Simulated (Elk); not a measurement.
**MnAu: cost and accuracy of the k mesh**

Wanted: the cheapest choice of the k mesh that holds the magnetic results of MnAu.

Calculated with Elk 11.2.3 (patched build); PBE; all-electron APW+lo, Dirac cores, scalar-relativistic bands.

### Step 1. Starting point

The structure is cubic, space group Pm-3m (No. 221). Conventional cell: a = 3.208 Å, b = 3.208 Å, c = 3.208 Å, α = 90.00°, β = 90.00°, γ = 90.00°. Nearest to Mn lie 8 Au at 2.78 Å. Au has 8 Mn at 2.78 Å nearest. Farther neighbours are not listed.

The cell comes from a database of computed structures and need not be the stable phase.

### Step 2. Rung 1 (mesh 2×2×2), start ferro +

The ladder starts at a coarse mesh; cost grows with the number of points.

Moments are seeded by fields in the spheres (the last three columns under atoms), set against the wanted direction and reduced each loop.

The input, elk.in:

```
tasks
  0

xctype
  20

rgkmax
  7.0

nempty
  12

swidth
  0.005

reducebf
  0.5

epsengy
  1e-05

maxscl
  100

lmaxi
  3

spinpol
  .true.

sppath
  './'

avec
  6.06178422636 0.00000000000 0.00000000000
  0.00000000000 6.06178422636 0.00000000000
  0.00000000000 0.00000000000 6.06178422636

atoms
  2
  'Mn.in'
  1
  0.5000000000 0.5000000000 0.5000000000   0.000000 0.000000 -0.105000
  'Au.in'
  1
  0.0000000000 0.0000000000 0.0000000000   0.000000 0.000000 0.000000

ngridk
  2 2 2
```

On the command line:

```
$ OMP_NUM_THREADS=4 elk
```

Numbers of over 12 decimals in the logs are rounded to 6 here.

The program printed:

```text
Warning(gndstate): core states of species 2 leak from the muffin-tin :   0.1007771589E-03

--- INFO.OUT ---
┌─────────────────────────┐
│ Elk code version 11.2.3 │
└─────────────────────────┘

All units are atomic (Hartree, Bohr, etc.)

┌─────────────────────────────────────────────────┐
│ Ground-state run starting from atomic densities │
└─────────────────────────────────────────────────┘

Lattice vectors :
   6.061784226       0.000000000       0.000000000
   0.000000000       6.061784226       0.000000000
   0.000000000       0.000000000       6.061784226

Species : 1 (Mn)
 parameters loaded from : Mn.in
 name : manganese
 nuclear charge    :   -25.00000000
 electronic charge :    25.00000000
 atomic mass :    100145.9370
 muffin-tin radius :    2.399842676
 number of radial points in muffin-tin :    993
 inner part over the whole radius :   0.9953916128E-02
 number on inner part of muffin-tin    :    700
 approximate nuclear radius :   0.7074591925E-04
 number of mesh points to nuclear radius :    330
 atomic positions (lattice), magnetic fields (Cartesian) :
  1 :   0.00000000  0.00000000  0.00000000    0.00000000  0.00000000 -0.10500000

Species : 2 (Au)
 parameters loaded from : Au.in
 name : gold
 nuclear charge    :   -79.00000000
 electronic charge :    79.00000000
 atomic mass :    359048.0562
 muffin-tin radius :    2.799816456
 number of radial points in muffin-tin :   1393
 inner part over the whole radius :   0.9929114881E-02
 number on inner part of muffin-tin    :   1000
 approximate nuclear radius :   0.1033733540E-03
 number of mesh points to nuclear radius :    523
 atomic positions (lattice), magnetic fields (Cartesian) :
  1 :   0.50000000  0.50000000  0.50000000    0.00000000  0.00000000  0.00000000

Total number of atoms per unit cell :    2
Total muffin-tin volume :    149.8286900
 ratio of muffin-tin to unit cell volume :   0.6726568398

Spin treatment :
 spin-polarised
 global magnetic field (Cartesian) :    0.000000000       0.000000000       0.000000000
 collinear magnetisation in z-direction

Number of Bravais lattice symmetries :   48
Number of crystal symmetries         :   48
Crystal has inversion symmetry
Real symmetric eigensolver will be used

k-point grid :      2     2     2
k-point offset :    0.000000000       0.000000000       0.000000000
k-point set is reduced with full crystal symmetry group
Total number of k-points :        4

Muffin-tin radius times maximum |G+k| :    7.000000000
 using average radius
Maximum |G+k| for APW functions       :    2.692484189
Maximum (1/2)|G+k|²                   :    3.624735553
Maximum |G| for potential and density :    12.00000000
Constant for pseudocharge density :    8
 order of it for each species :   15  15
 order of it for pair densities of each species (exact exchange by exxq0 0: 15) :    8  11
Radial integration step length :    1

G-vector grid sizes :     24    24    24
Number of G-vectors :     6619

Maximum angular momentum used for
 APW functions            :    8
 outer part of muffin-tin :    6
 inner part of muffin-tin :    3

Number of empty states         :     24
Total number of valence states :     96
Total number of core states    :     58

Third-order local-orbitals added for an l without core states : T
Total number of local-orbitals :     61

Exchange-correlation functional :     20     0     0
 Perdew-Burke-Ernzerhof, Phys. Rev. Lett. 77, 3865 (1996)
 gradient requirement :    1
 generalised gradient approximation (GGA)

Smearing type :    3
 Fermi-Dirac
Smearing width :   0.5000000000E-02
Effective electronic temperature (K) :    1578.875124

Mixing type :    3
 Broyden mixing, J. Phys. A: Math. Gen. 17, L317 (1984)

Kohn-Sham potential initialised from atomic data

┌──────────────────────────────┐
│ Self-consistent loop started │
└──────────────────────────────┘

┌─────────────────┐
│ Loop number : 1 │
└─────────────────┘

Energies :
 Fermi                       :     0.109625
 sum of occupied eigenvalues :     -12400.489963240
 electron kinetic            :      23049.331881171
 core electron kinetic       :      22058.086400829
 Coulomb                     :     -42838.088772576
 Coulomb potential           :     -34938.059611189
 nuclear-nuclear             :     -1868.1406929685
 electron-nuclear            :     -47048.222326099
 Hartree                     :      6078.2742464923
 Madelung                    :     -25369.058966981
 xc potential                :     -511.62666628119
 xc effective B-field        :    -0.157235
 external B-field            :      0.000000
 exchange                    :     -411.27398553487
 correlation                 :     -5.992548
 electron entropic           :    -0.15363922978467E-01
 total energy                :     -20206.038788590
 (external B-field energy excluded from total)

Density of states at Fermi energy :    200.5410650
 (states/Hartree/unit cell)

Estimated indirect band gap :   0.3177786585E-02
 from k-point 3 to k-point 3
Estimated direct band gap   :   0.3177786585E-02
 at k-point 3

Charges :
 core                        :    58.00000000
 valence                     :    46.00000000
 interstitial                :    2.259380218
 muffin-tins (core leakage)
  species : 1 (Mn)
   atom 1                    :    24.57170119     ( -0.2246736415E-06)
  species : 2 (Au)
   atom 1                    :    77.16891860     (  0.1115341373E-03)
 total in muffin-tins        :    101.7406198
 total calculated charge     :    103.9996863
 total charge                :    104.0000000
 error                       :   0.3136896126E-03

Moments :
 interstitial                :   0.1536193771
 muffin-tins
  species : 1 (Mn)
   atom 1                    :    2.918403838
  species : 2 (Au)
   atom 1                    :   0.1506228579
 total in muffin-tins        :    3.069026696
 total moment                :    3.222646073

[... earlier loops left out ...]

┌──────────────────┐
│ Loop number : 23 │
└──────────────────┘

Energies :
 Fermi                       :     0.243599
 sum of occupied eigenvalues :     -12392.248806595
 electron kinetic            :      23061.293623511
 core electron kinetic       :      22058.211272832
 Coulomb                     :     -42849.870604247
 Coulomb potential           :     -34907.160664921
 nuclear-nuclear             :     -1868.1406929685
 electron-nuclear            :     -47103.525220510
 Hartree                     :      6121.7953092318
 Madelung                    :     -25396.290271787
 xc potential                :     -546.04329393909
 xc effective B-field        :    -0.338471
 external B-field            :      0.000000
 exchange                    :     -411.95360138219
 correlation                 :     -5.981630
 electron entropic           :    -0.39010246070224E-02
 total energy                :     -20206.516113473
 (external B-field energy excluded from total)

Density of states at Fermi energy :    42.99794854
 (states/Hartree/unit cell)

Estimated indirect band gap :   0.3318856228E-01
 from k-point 4 to k-point 3
Estimated direct band gap   :   0.3886906041E-01
 at k-point 3

Charges :
 core                        :    58.00000000
 valence                     :    46.00000000
 interstitial                :    1.911385712
 muffin-tins (core leakage)
  species : 1 (Mn)
   atom 1                    :    23.60365675     ( -0.2246735722E-06)
  species : 2 (Au)
   atom 1                    :    78.48495754     (  0.1007771589E-03)
 total in muffin-tins        :    102.0886143
 total calculated charge     :    103.9998047
 total charge                :    104.0000000
 error                       :   0.1953161341E-03

Moments :
 interstitial                :   0.4727331553
 muffin-tins
  species : 1 (Mn)
   atom 1                    :    4.258955337
  species : 2 (Au)
   atom 1                    :   0.3050673849
 total in muffin-tins        :    4.564022722
 total moment                :    5.036755877

┌──────────────────────────────┐
│ Self-consistent loop stopped │
└──────────────────────────────┘

Warning : core states of species 2 leak from the muffin-tin :   0.1007771589E-03

Wrote STATE.OUT
```

It took 13 s on 4 threads of Arm Neoverse V1, shared host; peak memory 0.44 GiB.

Read from the output:

```yaml
magnetization: 5.037 μB
final_state: ferromagnetic
largest_moment: 4.259 μB
```

After 23 cycles the largest moment stands at 4.26 μB.

### Step 3. Rung 1 (mesh 1×2×2), start antiferro q=(1/2,1/2,1/2) +-

The second start gives the energy difference between the two end states, the quantity that is followed up the ladder. Its q is in fractions of the reciprocal vectors of the first run's cell.

The input, elk.in:

```
tasks
  0

xctype
  20

rgkmax
  7.0

nempty
  12

swidth
  0.005

reducebf
  0.5

epsengy
  1e-05

maxscl
  100

lmaxi
  3

spinpol
  .true.

sppath
  './'

avec
  12.12356845272 0.00000000000 0.00000000000
  6.06178422636 6.06178422636 0.00000000000
  6.06178422636 0.00000000000 6.06178422636

atoms
  2
  'Mn.in'
  2
  0.7500000000 0.5000000000 0.5000000000   0.000000 0.000000 -0.105000
  0.2500000000 0.5000000000 0.5000000000   0.000000 0.000000 0.105000
  'Au.in'
  2
  0.0000000000 0.0000000000 0.0000000000   0.000000 0.000000 0.000000
  0.5000000000 0.0000000000 0.0000000000   0.000000 0.000000 0.000000

ngridk
  1 2 2
```

On the command line:

```
$ OMP_NUM_THREADS=4 elk
```

The program printed:

```text
┌─────────────────────────┐
│ Elk code version 11.2.3 │
└─────────────────────────┘

All units are atomic (Hartree, Bohr, etc.)

┌─────────────────────────────────────────────────┐
│ Ground-state run starting from atomic densities │
└─────────────────────────────────────────────────┘

Lattice vectors :
   12.12356845       0.000000000       0.000000000
   6.061784226       6.061784226       0.000000000
   6.061784226       0.000000000       6.061784226

Species : 1 (Mn)
 muffin-tin radius :    2.399842676
 atomic positions (lattice), magnetic fields (Cartesian) :
  1 :   0.00000000  0.00000000  0.00000000    0.00000000  0.00000000 -0.10500000
  2 :   0.50000000  0.00000000  0.00000000    0.00000000  0.00000000  0.10500000

Species : 2 (Au)
 muffin-tin radius :    2.799816456
 atomic positions (lattice), magnetic fields (Cartesian) :
  1 :   0.25000000  0.50000000  0.50000000    0.00000000  0.00000000  0.00000000
  2 :  -0.25000000  0.50000000  0.50000000    0.00000000  0.00000000  0.00000000

Total number of atoms per unit cell :    4
Total muffin-tin volume :    299.6573800
 ratio of muffin-tin to unit cell volume :   0.6726568398

Spin treatment :
 spin-polarised
 global magnetic field (Cartesian) :    0.000000000       0.000000000       0.000000000
 collinear magnetisation in z-direction

Number of Bravais lattice symmetries :   48
Number of crystal symmetries         :   96
Crystal has inversion symmetry
Real symmetric eigensolver will be used

k-point grid :      1     2     2
k-point offset :    0.000000000       0.000000000       0.000000000
k-point set is reduced with full crystal symmetry group
Total number of k-points :        2

Muffin-tin radius times maximum |G+k| :    7.000000000
 using average radius
[...]
Coulomb                     :     -85699.514424410
 Coulomb potential           :     -69816.796613101
 nuclear-nuclear             :     -3736.2813859370
 electron-nuclear            :     -94203.713517832
 Hartree                     :      12240.480479359
 Madelung                    :     -50791.116117859
 xc potential                :     -1091.9508990544
 xc effective B-field        :    -0.603510
 external B-field            :      0.000000
 exchange                    :     -823.73897293322
 correlation                 :     -11.976442340397
 electron entropic           :    -0.14420070468374E-01
 total energy                :     -40413.037342680
 (external B-field energy excluded from total)

Density of states at Fermi energy :    199.5939398
 (states/Hartree/unit cell)

Estimated indirect band gap :   0.7173506889E-02
 from k-point 2 to k-point 2
Estimated direct band gap   :   0.7173506889E-02
 at k-point 2

Charges :
 core                        :    116.0000000
 valence                     :    92.00000000
 interstitial                :    4.004490178
 muffin-tins (core leakage)
  species : 1 (Mn)
   atom 1                    :    23.54547073     ( -0.2246734780E-06)
   atom 2                    :    23.54547073     ( -0.2246734780E-06)
  species : 2 (Au)
   atom 1                    :    78.45228418     (  0.9918086457E-04)
   atom 2                    :    78.45228418     (  0.9918086457E-04)
 total in muffin-tins        :    203.9955098
 total calculated charge     :    207.9986482
 total charge                :    208.0000000
 error                       :   0.1351791099E-02

Moments :
 interstitial                :   0.9137978174E-16
 muffin-tins
  species : 1 (Mn)
   atom 1                    :    4.004286993
   atom 2                    :   -4.004286993
  species : 2 (Au)
   atom 1                    :  -0.2267359007E-21
   atom 2                    :  -0.2267359007E-21
 total in muffin-tins        :  -0.4534718014E-21
 total moment                :   0.9137932827E-16

┌──────────────────────────────┐
│ Self-consistent loop stopped │
└──────────────────────────────┘

Wrote STATE.OUT
```

It took 27 s on 4 threads; peak memory 0.65 GiB.

Spin moment in the muffin-tin sphere by atom:

| atom | spin moment in the muffin-tin sphere (μB) |
| --- | --- |
| Mn1 | 4.00 |
| Mn2 | -4.00 |
| Au3 | 0.00 |
| Au4 | 0.00 |

Read from the output:

```
magnetization : 0 μB
final state   : antiferromagnetic
```

This start lies -69.6 meV a seeded atom from the first; its largest moment is 4.00 μB.

### Step 4. Rung 2 (mesh 4×4×4), start ferro +

The input, elk.in:

```
tasks
  0

xctype
  20

rgkmax
  7.0

nempty
  12

swidth
  0.005

reducebf
  0.5

epsengy
  1e-05

maxscl
  100

lmaxi
  3

spinpol
  .true.

sppath
  './'

avec
  6.06178422636 0.00000000000 0.00000000000
  0.00000000000 6.06178422636 0.00000000000
  0.00000000000 0.00000000000 6.06178422636

atoms
  2
  'Mn.in'
  1
  0.5000000000 0.5000000000 0.5000000000   0.000000 0.000000 -0.105000
  'Au.in'
  1
  0.0000000000 0.0000000000 0.0000000000   0.000000 0.000000 0.000000

ngridk
  4 4 4
```

On the command line:

```
$ OMP_NUM_THREADS=4 elk
```

The program printed:

```text
┌─────────────────────────┐
│ Elk code version 11.2.3 │
└─────────────────────────┘

All units are atomic (Hartree, Bohr, etc.)

┌─────────────────────────────────────────────────┐
│ Ground-state run starting from atomic densities │
└─────────────────────────────────────────────────┘

Lattice vectors :
   6.061784226       0.000000000       0.000000000
   0.000000000       6.061784226       0.000000000
   0.000000000       0.000000000       6.061784226

Species : 1 (Mn)
 muffin-tin radius :    2.399842676
[...]
total in muffin-tins        :    102.0439652
 total calculated charge     :    103.9996720
 total charge                :    104.0000000
 error                       :   0.3279783978E-03

Moments :
 interstitial                :   0.1443793078
 muffin-tins
  species : 1 (Mn)
   atom 1                    :    3.989003470
  species : 2 (Au)
   atom 1                    :   0.1168376649
 total in muffin-tins        :    4.105841135
 total moment                :    4.250220443

┌──────────────────────────────┐
│ Self-consistent loop stopped │
└──────────────────────────────┘

Wrote STATE.OUT

[key lines of the parts left out:]
total energy                :     -20206.566380881
```

The job ended after 25 s (4 threads; peak memory 0.45 GiB; 78 s of CPU time).

Numbers from this step:

- magnetization: 4.250 μB
- final state: ferromagnetic
- largest moment: 3.989 μB

The largest moment moves by -0.27 μB from rung 1, at 2.0 times its CPU time.

### Step 5. Rung 2 (mesh 2×4×4), start antiferro q=(1/2,1/2,1/2) +-

The input, elk.in:

```
tasks
  0

xctype
  20

rgkmax
  7.0

nempty
  12

swidth
  0.005

reducebf
  0.5

epsengy
  1e-05

maxscl
  100

lmaxi
  3

spinpol
  .true.

sppath
  './'

avec
  12.12356845272 0.00000000000 0.00000000000
  6.06178422636 6.06178422636 0.00000000000
  6.06178422636 0.00000000000 6.06178422636

atoms
  2
  'Mn.in'
  2
  0.7500000000 0.5000000000 0.5000000000   0.000000 0.000000 -0.105000
  0.2500000000 0.5000000000 0.5000000000   0.000000 0.000000 0.105000
  'Au.in'
  2
  0.0000000000 0.0000000000 0.0000000000   0.000000 0.000000 0.000000
  0.5000000000 0.0000000000 0.0000000000   0.000000 0.000000 0.000000

ngridk
  2 4 4
```

On the command line:

```
$ OMP_NUM_THREADS=4 elk
```

The program printed:

```text
┌─────────────────────────┐
│ Elk code version 11.2.3 │
└─────────────────────────┘

All units are atomic (Hartree, Bohr, etc.)

┌─────────────────────────────────────────────────┐
│ Ground-state run starting from atomic densities │
└─────────────────────────────────────────────────┘

Lattice vectors :
   12.12356845       0.000000000       0.000000000
   6.061784226       6.061784226       0.000000000
   6.061784226       0.000000000       6.061784226

Species : 1 (Mn)
 muffin-tin radius :    2.399842676
[...]
total calculated charge     :    207.9982393
 total charge                :    208.0000000
 error                       :   0.1760725211E-02

Moments :
 interstitial                :   0.1036248398E-15
 muffin-tins
  species : 1 (Mn)
   atom 1                    :    3.942664314
   atom 2                    :   -3.942664314
  species : 2 (Au)
   atom 1                    :  -0.4291241987E-22
   atom 2                    :  -0.4291241987E-22
 total in muffin-tins        :  -0.8582483973E-22
 total moment                :   0.1036247540E-15

┌──────────────────────────────┐
│ Self-consistent loop stopped │
└──────────────────────────────┘

Wrote STATE.OUT

[key lines of the parts left out:]
total energy                :     -40413.139554340
```

It took 66 s on 4 threads; peak memory 0.65 GiB; 3.4 min of CPU time.

Numbers from this step:

```
magnetization  : 0 μB
final state    : antiferromagnetic
largest moment : 3.943 μB
```

This start lies -92.4 meV a seeded atom from the first, a change of -22.8 meV since rung 1; its largest moment is 3.94 μB.

### Step 6. Rung 3 (mesh 6×6×6), start ferro +

The input, elk.in:

```
tasks
  0

xctype
  20

rgkmax
  7.0

nempty
  12

swidth
  0.005

reducebf
  0.5

epsengy
  1e-05

maxscl
  100

lmaxi
  3

spinpol
  .true.

sppath
  './'

avec
  6.06178422636 0.00000000000 0.00000000000
  0.00000000000 6.06178422636 0.00000000000
  0.00000000000 0.00000000000 6.06178422636

atoms
  2
  'Mn.in'
  1
  0.5000000000 0.5000000000 0.5000000000   0.000000 0.000000 -0.105000
  'Au.in'
  1
  0.0000000000 0.0000000000 0.0000000000   0.000000 0.000000 0.000000

ngridk
  6 6 6
```

On the command line:

```
$ OMP_NUM_THREADS=4 elk
```

The program printed:

```text
┌─────────────────────────┐
│ Elk code version 11.2.3 │
└─────────────────────────┘

All units are atomic (Hartree, Bohr, etc.)

┌─────────────────────────────────────────────────┐
│ Ground-state run starting from atomic densities │
└─────────────────────────────────────────────────┘

Lattice vectors :
   6.061784226       0.000000000       0.000000000
   0.000000000       6.061784226       0.000000000
   0.000000000       0.000000000       6.061784226

Species : 1 (Mn)
 muffin-tin radius :    2.399842676
[...]
total in muffin-tins        :    102.0542940
 total calculated charge     :    103.9995859
 total charge                :    104.0000000
 error                       :   0.4140771260E-03

Moments :
 interstitial                :   0.1276205460
 muffin-tins
  species : 1 (Mn)
   atom 1                    :    3.880029558
  species : 2 (Au)
   atom 1                    :   0.7133839854E-01
 total in muffin-tins        :    3.951367956
 total moment                :    4.078988502

┌──────────────────────────────┐
│ Self-consistent loop stopped │
└──────────────────────────────┘

Wrote STATE.OUT

[key lines of the parts left out:]
total energy                :     -20206.561715595
```

Elapsed: 41 s, on 4 threads; peak memory 0.45 GiB.

Read from the output:

```
magnetization  : 4.079 μB
final state    : ferromagnetic
largest moment : 3.880 μB
```

The largest moment moves by -0.11 μB from rung 2, at 1.9 times its CPU time.

(Part 1 of 2 ends here.)

[Logs and program files are shortened in this print: banners, set-up blocks, solver, clock and traceback lines can be left out without a mark of their own.]

[Logs are printed without paths, hosts, clocks, repeated set-up lines and the standing remarks that a program may print on its own settings, such as how far it seeks lower states.]

[Hosts, paths, dates, database ids (printed as entryN), source tags and the programs' standing remarks are cut or masked in the printed files.]

[Where a cell is said to come from a database of computed structures, the database is the Materials Project.]
